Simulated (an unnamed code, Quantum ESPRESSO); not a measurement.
Computed results, one entry a study.

**Mg (Im-3m): phonons by linear response**

Symmetry: Im-3m, No. 229, cubic system. The conventional cell has a = 3.509 Å, b = 3.509 Å, c = 3.509 Å, α = 90.00°, β = 90.00°, γ = 90.00°. Nearest to Mg lie 8 Mg at 3.04 Å.

| Property | Result |
| --- | --- |
| method | DFT LDA, scalar-relativistic, plane waves, PseudoDojo norm-conserving pseudopotentials |
| program | Quantum ESPRESSO 7.5 |
| settings of one run | cutoff 84 Ry, 12×12×12 k-mesh, Methfessel-Paxton occupations, smearing width 0.02 Ry, response threshold 1.00e-18, electron phonon on, 4×4×4 q-mesh |
| notes | This is not the structure that Mg takes at ambient pressure and room temperature (hexagonal, No. 194); it is a model or a phase of other conditions. These are harmonic frequencies at zero temperature: anharmonic shifts and linewidths and thermal expansion are left out. In a metal the frequencies hang on the k mesh and the smearing, most of all near Kohn anomalies. No coupling constant is taken from ph.x, since the sums are unsound here: the spectrum is unstable, unfinished or interpolated from too coarse a mesh. The structure comes from a database and need not be the phase that is stable at ambient conditions. |
| space group after relaxation | Im-3m |
| volume per atom | 21.6 Å³ |
| q mesh | 4×4×4 |
| lowest mode on the q mesh (acoustic ones at the zone centre apart) | -33.2 cm⁻¹ |
| imaginary modes on the q mesh | yes |

Mg (Im-3m) is unstable: a mode solved on the 4×4×4 mesh is imaginary, 33i cm⁻¹; its spectrum reaches 252 cm⁻¹. The most unstable solved mode lies at q = (0, 0, -0.5), on the zone boundary, so the distortion that it points to doubles the cell.

Measured cost of this study's runs, whether or not they are used above (LDA, Mg, 1 atom, cutoff 84 Ry), on shared hosts:

| program | run | k-mesh | q-mesh | hardware | runs | wall time |
| --- | --- | --- | --- | --- | --- | --- |
| Quantum ESPRESSO's pw.x | SCF | 8×8×8 | – | 4 MPI ranks of Arm Neoverse V2 | 1 | 1.8 s |
| Quantum ESPRESSO's pw.x | cell relaxation | 12×12×12 | – | 4 MPI ranks of Arm Neoverse V2 | 1 | 19 s |
| Quantum ESPRESSO's pw.x | SCF | 12×12×12 | – | 4 MPI ranks of Arm Neoverse V2 | 2 | 4.3 to 4.4 s each |
| Quantum ESPRESSO's pw.x | SCF | 24×24×24 | – | 4 MPI ranks of Arm Neoverse V2 | 1 | 19 s |
| Quantum ESPRESSO's ph.x | phonons by linear response | 12×12×12 | 4×4×4 | 4 MPI ranks of Arm Neoverse V2 | 1 | 20 min |
| Quantum ESPRESSO's q2r.x | real-space force constants | 12×12×12 | 4×4×4 | 1 thread of Arm Neoverse V2 | 1 | 0.48 s |
| Quantum ESPRESSO's matdyn.x | phonon dispersion | 12×12×12 | 4×4×4 | 1 thread of Arm Neoverse V2 | 1 | 0.47 s |
| Quantum ESPRESSO's matdyn.x | phonon density of states, Eliashberg function | 12×12×12 | 4×4×4 | 1 thread of Arm Neoverse V2 | 1 | 9.1 s |

Each time is that of one step. Some steps read the files of earlier runs, which need not all be listed here.

[Hosts, paths, dates, database ids (printed as entryN), source tags and the programs' standing remarks are cut or masked in the printed files.]
